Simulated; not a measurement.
# Mg_i (void) (+1) in a 54-atom cell of SiC (F-43m), part 2 of 2

Aim: the structure, spin and electronic states of Mg_i (void) in SiC (F-43m) with charge +1. The model is a cell of 54 host atoms with 1 Mg put in.

Plane-wave PAW DFT, r2SCAN; relaxation and single points of a defect supercell at fixed charge in a uniform background.

So far: The starting structure; Relaxation, r2SCAN.

### 3. Single point

Level of this step: plane-wave PAW DFT, r2SCAN; single point of a charged defect supercell on the structure relaxed with r2SCAN; PAW set soft_1.

This run also reports how far each state near the gap is spread, and the spin density at the nuclei.

Contents of qp1_M1.point/input.yaml:

```yaml
crystal:
  checkpoint: "../qp1_M1.relax.run"
  host: checkpoint
total_charge: 1
basis:
  ecutwfc: 500
  xc_grid: 2
hamiltonian:
  xc: r2scan
  pseudopotentials: { kind: paw, paw: { folder: soft_1 } }
kpoints:
  mp_grid: { grid: [2, 2, 2], shift: [0.5, 0.5, 0.5] }
magnetization:
  spin_polarized: true
  initial_magnetization: 1
  spin_locking: { lock_magnetization: hard }
scf:
  occupations: { method: fixed }
  max_iter: 80
output:
  forces: true
  eigenvalues: true
  charged_corrections:
    epsilon: 7.06
    static_epsilon: 10.43
    defect_position: [0.25, 0.25, 0.916667]
  eigenstates: { localisation: true }
  populations: true
  efg: {}
checkpoint:
  read: "../qp1_M1.relax.run"
  write: "../qp1_M1.point.run"
  compress: false
  write_wavefunctions: false
  write_every: 100000
```

Run with:

```
> dft run input.yaml --threads 4 --pin off --max-ram 7536MiB --backend cpu --events-out ev --progress --plain --runs-dir out
```

Numbers of over 12 decimals in the logs are rounded to 6 here.

What it wrote:

```text
[...]
crystal.checkpoint: the structure is that of <dir>, a `relax` run, at its step 5: its result, under r2scan at a charge of 1 e; 55 atoms read, 0 with a starting moment; crystal.structure_sha256 for this input is
[...]
Crystal: 55 atoms, lattice volume = 558.142 Å³
Basis set: ecut = 500 eV, 14163 PW (Γ), exchange–correlation on 144×144×144 points (8 copies of the dense FFT grid, shifted against one another)
Bands: 168, of which v1, the nominal top of the filled ones, is band 113 counted from 1 (112 counted from 0)
Symmetry: 1 space group operations
[...]
k-points: 4 of 8 (time reversal used)
[...]
Stability of the state it starts from, as read at its close in the collinear treatment: not read, because the mixer in use, unlike msr1, does not test its closes by its own steps (another_mixer); its run was given moments
Starting moments: Σ|m| = 1 μB on 55 of 55 sites; this step starts from the density that it was given
[...]
SCF iter   1: F=—  HF=-25995.520130 eV  |F-HF|=—  |Δ(HF+E_count)|=         —  Δρ=4.47e-7 (↑4.35e-7 ↓4.47e-7)  dr2=3.06e-9  dr2_τ=1.60e-11  dr2_m=1.43e-11  M=1.000 μB ∫|m|=1.036 μB  β_m=1.20  ethr=4.31e-12  ⟨swp⟩=3.4  Hψ=3161  notcnv=0
[...]
SCF iter   2: F=-25995.520130 eV  HF=-25995.520130 eV  |F-HF|=1.12e-9  |Δ(HF+E_count)|=  9.53e-10  Δρ=3.33e-7 (↑3.33e-7 ↓3.32e-7)  dr2=1.76e-9  dr2_τ=8.99e-12  dr2_m=9.86e-13  M=1.000 μB ∫|m|=1.036 μB  ethr=1.36e-12  ⟨swp⟩=2.0  Hψ=1832  notcnv=0
SCF 1 converged in 2 iterations: F = -25995.520130 eV  dr2 = 1.76e-9
[...]
this state was not tested for a lower state beside it, because the mixer in use, unlike msr1, does not test its closes by its own steps (another_mixer; see scf.mixing.algorithm and scf.lower_state_search)
SCF converged after 2 iterations
Magnetization: 1.0000 μB (113.0000 up, 112.0000 down)
Absolute magnetization: 1.0405 μB (∫|ρ↑−ρ↓|, with the PAW one-centre terms)
[...]
Per-site moments (μB) at R_I (Å): [(0.00393012, 0.774587), (0.00238762, 0.784287), (0.0042316, 0.775232), [... 52 left out ...]
Free energy (F): -25995.520130 eV
[...]
Internal energy: -25995.520130 eV  (E = F + TS)
E sigma→0 (E₀):  -25995.520130 eV
Fermi energy:    12.014946 (↑ 12.201585, ↓ 9.561874) eV
[...]
--- Forces (eV/Å), atoms counted from 1 ---
  atom   1  Si     0.00277218     0.00190463    -0.00259422
  atom   2  C      0.00167500     0.00222600    -0.00314970
  [... 4 atoms left out ...]
  atom   7  Si     0.00970046     0.00416963     0.00638767
  atom   8  C     -0.00364732    -0.00174898    -0.00084769
  [... 3 atoms left out ...]
  atom  12  C     -0.00008984    -0.00345288     0.00534634
  [... 6 atoms left out ...]
  atom  19  Si    -0.00550243     0.00000976     0.00177501
  atom  20  C     -0.00137794    -0.00320816     0.00065449
  [... 3 atoms left out ...]
  atom  24  C     -0.00202082     0.00430948     0.00352886
  atom  25  Si    -0.00132499    -0.00336801    -0.00402372
  [... 3 atoms left out ...]
  atom  29  Si     0.00033368    -0.00625358     0.00067532
  [... 25 atoms left out ...]
  atom  55  Mg     0.00254575    -0.00251636    -0.00643413
  max |Σ_I F_I| component: 3.98e-3 eV/Å
--- PAW observables at the nuclei: V_zz in 10²¹ V/m², potentials from the cell's mean, atoms counted from 1 ---
  [... 2 lines on atoms farther from the defect left out ...]
  atom   2  C  V_zz =    +1.119999   η = 0.2805   by run symmetry: allowed
            electrostatic potential = -418.346016 V   contact ρ = 865.667630 e/Å³   contact ρ_s (e/Å³): all electrons +0.168016, valence +0.156254
  [... 8 lines on atoms farther from the defect left out ...]
  atom   7  Si V_zz =    -6.763816   η = 0.0308   by run symmetry: allowed
[...]
atom   8  C  V_zz =    +1.147034   η = 0.3086   by run symmetry: allowed
[...]
atom  12  C  V_zz =    +1.122479   η = 0.2806   by run symmetry: allowed
[...]
atom  19  Si V_zz =    -6.762818   η = 0.0284   by run symmetry: allowed
[...]
atom  20  C  V_zz =    +1.146665   η = 0.3078   by run symmetry: allowed
[...]
atom  24  C  V_zz =    +1.123620   η = 0.2816   by run symmetry: allowed
[...]
atom  25  Si V_zz =    -6.671411   η = 0.0014   by run symmetry: allowed
[...]
atom  29  Si V_zz =    -6.765756   η = 0.0304   by run symmetry: allowed
[...]
atom  55  Mg V_zz =    +0.019693   η = 0.4047   by run symmetry: allowed
[...]
--- Charged-cell corrections in eV (Makov–Payne, q = +1.000 e, ε = 7.060 of the electrons, 10.430 with the ions) ---
[...]
E_corr1          = +0.357746  (monopole, q²α_M/2εL)
  F Makov-Payne    = n/a  (the rows are of the electrons' constant alone; dft place-levels tells what screens the charge)
[...]
--- Band table (eV; the first three rows and the last of 8) ---
[...]
[... further k-points left out ...]
--- Löwdin populations: 55 sites ---
  site symbol       q [e]    m [muB]
     0     Si      2.9503     0.0217
     1      C      5.0142     0.0085
  [... 4 atoms left out ...]
     6     Si      3.0863     0.0415
     7      C      5.0131     0.0069
  [... 3 atoms left out ...]
    11      C      5.0143     0.0087
  [... 6 atoms left out ...]
    18     Si      3.0863     0.0417
    19      C      5.0130     0.0067
  [... 3 atoms left out ...]
    23      C      5.0145     0.0089
    24     Si      3.0832     0.0363
  [... 3 atoms left out ...]
    28     Si      3.0865     0.0417
  [... 25 atoms left out ...]
    54     Mg      8.2515     0.0050
  spilling = 0.010625 (of n_electrons = 225.000000)
```

Wall time 58 s (4 threads of Arm Neoverse V1, shared host); peak memory 2.8 GiB; 3.7 min of CPU time.

States next to the filling edge at the first k-point, on the run's own zero (eigenstates.tsv). The participation number counts the atoms that a state is spread over, of 55; bands count from 0.

```tsv
spin	band	energy (eV)	occupation	participation	largest share on	share
down	106	8.819	1.00	35.9	C22	0.04
down	107	8.931	1.00	35.8	C6	0.06
down	108	9.011	1.00	40.8	C6	0.04
down	109	9.011	1.00	40.8	C6	0.04
down	110	9.562	1.00	37.6	C4	0.05
down	111	9.562	1.00	37.6	C42	0.04
down	112	12.351	0.00	47.1	Si19	0.04
down	113	12.372	0.00	47.4	Si7	0.04
down	114	12.604	0.00	49.4	Si31	0.03
down	115	13.081	0.00	41.6	Si7	0.05
down	116	13.114	0.00	43.4	Si19	0.04
up	107	8.914	1.00	35.6	C6	0.06
up	108	9.003	1.00	40.9	C6	0.04
up	109	9.003	1.00	40.8	C6	0.04
up	110	9.553	1.00	37.6	C4	0.05
up	111	9.553	1.00	37.6	C18	0.04
up	112	12.202	1.00	46.6	Si19	0.04
up	113	12.267	0.00	46.9	Si7	0.04
up	114	12.508	0.00	49.3	Si31	0.03
up	115	12.947	0.00	40.5	Si7	0.05
up	116	13.027	0.00	43.0	Si19	0.04
up	117	13.177	0.00	50.8	Si25	0.03
```

Valence electrons by atom (Löwdin), nearest atoms first, with the excess over far atoms of the same element, which can also hold differences between inequivalent host sites (the log counts sites from 0):

```tsv
atom	distance from the centre (Å)	electrons	excess
Mg55	0.01	8.251	-
Si19	2.13	3.086	0.160
Si7	2.13	3.086	0.160
Si29	2.13	3.087	0.160
Si25	2.14	3.083	0.157
C2	2.17	5.014	0.046
C24	2.17	5.015	0.046
C12	2.17	5.014	0.046
```

The atoms' spheres hold 0.16 of the 1 μB, none over 0.01 μB.

Isotropic hyperfine couplings from the contact spin densities (Fermi contact term with core polarisation, no dipolar part), the largest:

```tsv
atom	isotope	distance from the centre (Å)	contact spin density (e/Å³)	A (MHz)
C22	13C	4.87	0.175	29.2
C14	13C	4.87	0.175	29.2
C48	13C	4.87	0.175	29.1
C24	13C	2.17	0.172	28.6
C12	13C	2.17	0.170	28.3
C2	13C	2.17	0.168	28.0
C8	13C	2.18	0.150	25.0
C20	13C	2.17	0.148	24.7
C30	13C	2.18	0.147	24.5
C44	13C	3.88	0.146	24.4
```

From the caveats of place-levels on the r2SCAN run of this state at a 2×2×2 shifted mesh, each cut to its opening words:

- charge +1 (1 μB): it parts from the run at its places by a charge that spreads by about 2.9 Å along one vector (1.3 Å or more is wide), by its potential at epsilon 7.06, taken [...]
- charge +1 (1 μB): its alignment with the host at atomic sites is doubtful: the mean over the far sites moves by -0.2134 eV from their farther parts to their nearer, more than [...]
- charge +1 (1 μB): flagged: stability check not made

### 4. Summary of results

```json
{
  "charge": "+1",
  "total moment": "1.00 μB, locked in the input",
  "energy gained in the first finished relaxation of this state as set up": "7.24 eV, from the start as set up",
  "largest displacement from the places given at the start": "0.25 Å",
  "neighbours of Mg55": "Si 2.13, Si 2.13, Si 2.13, Si 2.13, C 2.17, C 2.17, C 2.17, C 2.17, C 2.17, C 2.17 Å",
  "states at the filling edge": "highest filled above lowest empty"
}
```

What this shows: At charge +1 the cell relaxes by 7.24 eV from its start (a figure that depends in part on that start) in its first finished relaxation; after the last one (r2SCAN) atoms stand up to 0.25 Å from the places given at the start. place-levels (r2SCAN) holds charge +1 at 1 μB, and puts (+2/+1) at 1.61 eV and (+1/0) at 1.77 eV (with band filling) above the valence top, with a gap of 1.71 eV. The energy fell by 7.239 eV from the randomly displaced start; against the sites as typed, Si29 ends farthest off, by 0.25 Å, once the mean shift is taken out. Against a neutral run at the same places, place-levels reads the difference in charge as wide (2.87 Å where it is widest against the cell, wide from 1.31 Å); the carrier so read can be that of either run. Under r2SCAN at a 2×2×2 shifted mesh, the highest filled level lies above the lowest empty one, over k-points or spin channels, which fixed occupations don't describe. Under r2SCAN the spin or a carrier reads as spread out; as far as it is, those hyperfine couplings shrink as the cell grows and aren't those of a centre alone. Limits: r2SCAN makes the gap too small and tends to spread out bound carriers.

[Logs are printed without paths, hosts, clocks, repeated set-up lines and the standing remarks that a program may print on its own settings, such as how far it seeks lower states.]

[Hosts, paths, dates, database ids (printed as entryN), source tags and the programs' standing remarks are cut or masked in the printed files.]

[A defect's name tells the site on which it was built; relaxed atoms can leave that site.]

[For some hosts the program warned that the k-mesh of the response run may be too coarse for force constants and the static dielectric constant; such warnings are not shown here.]
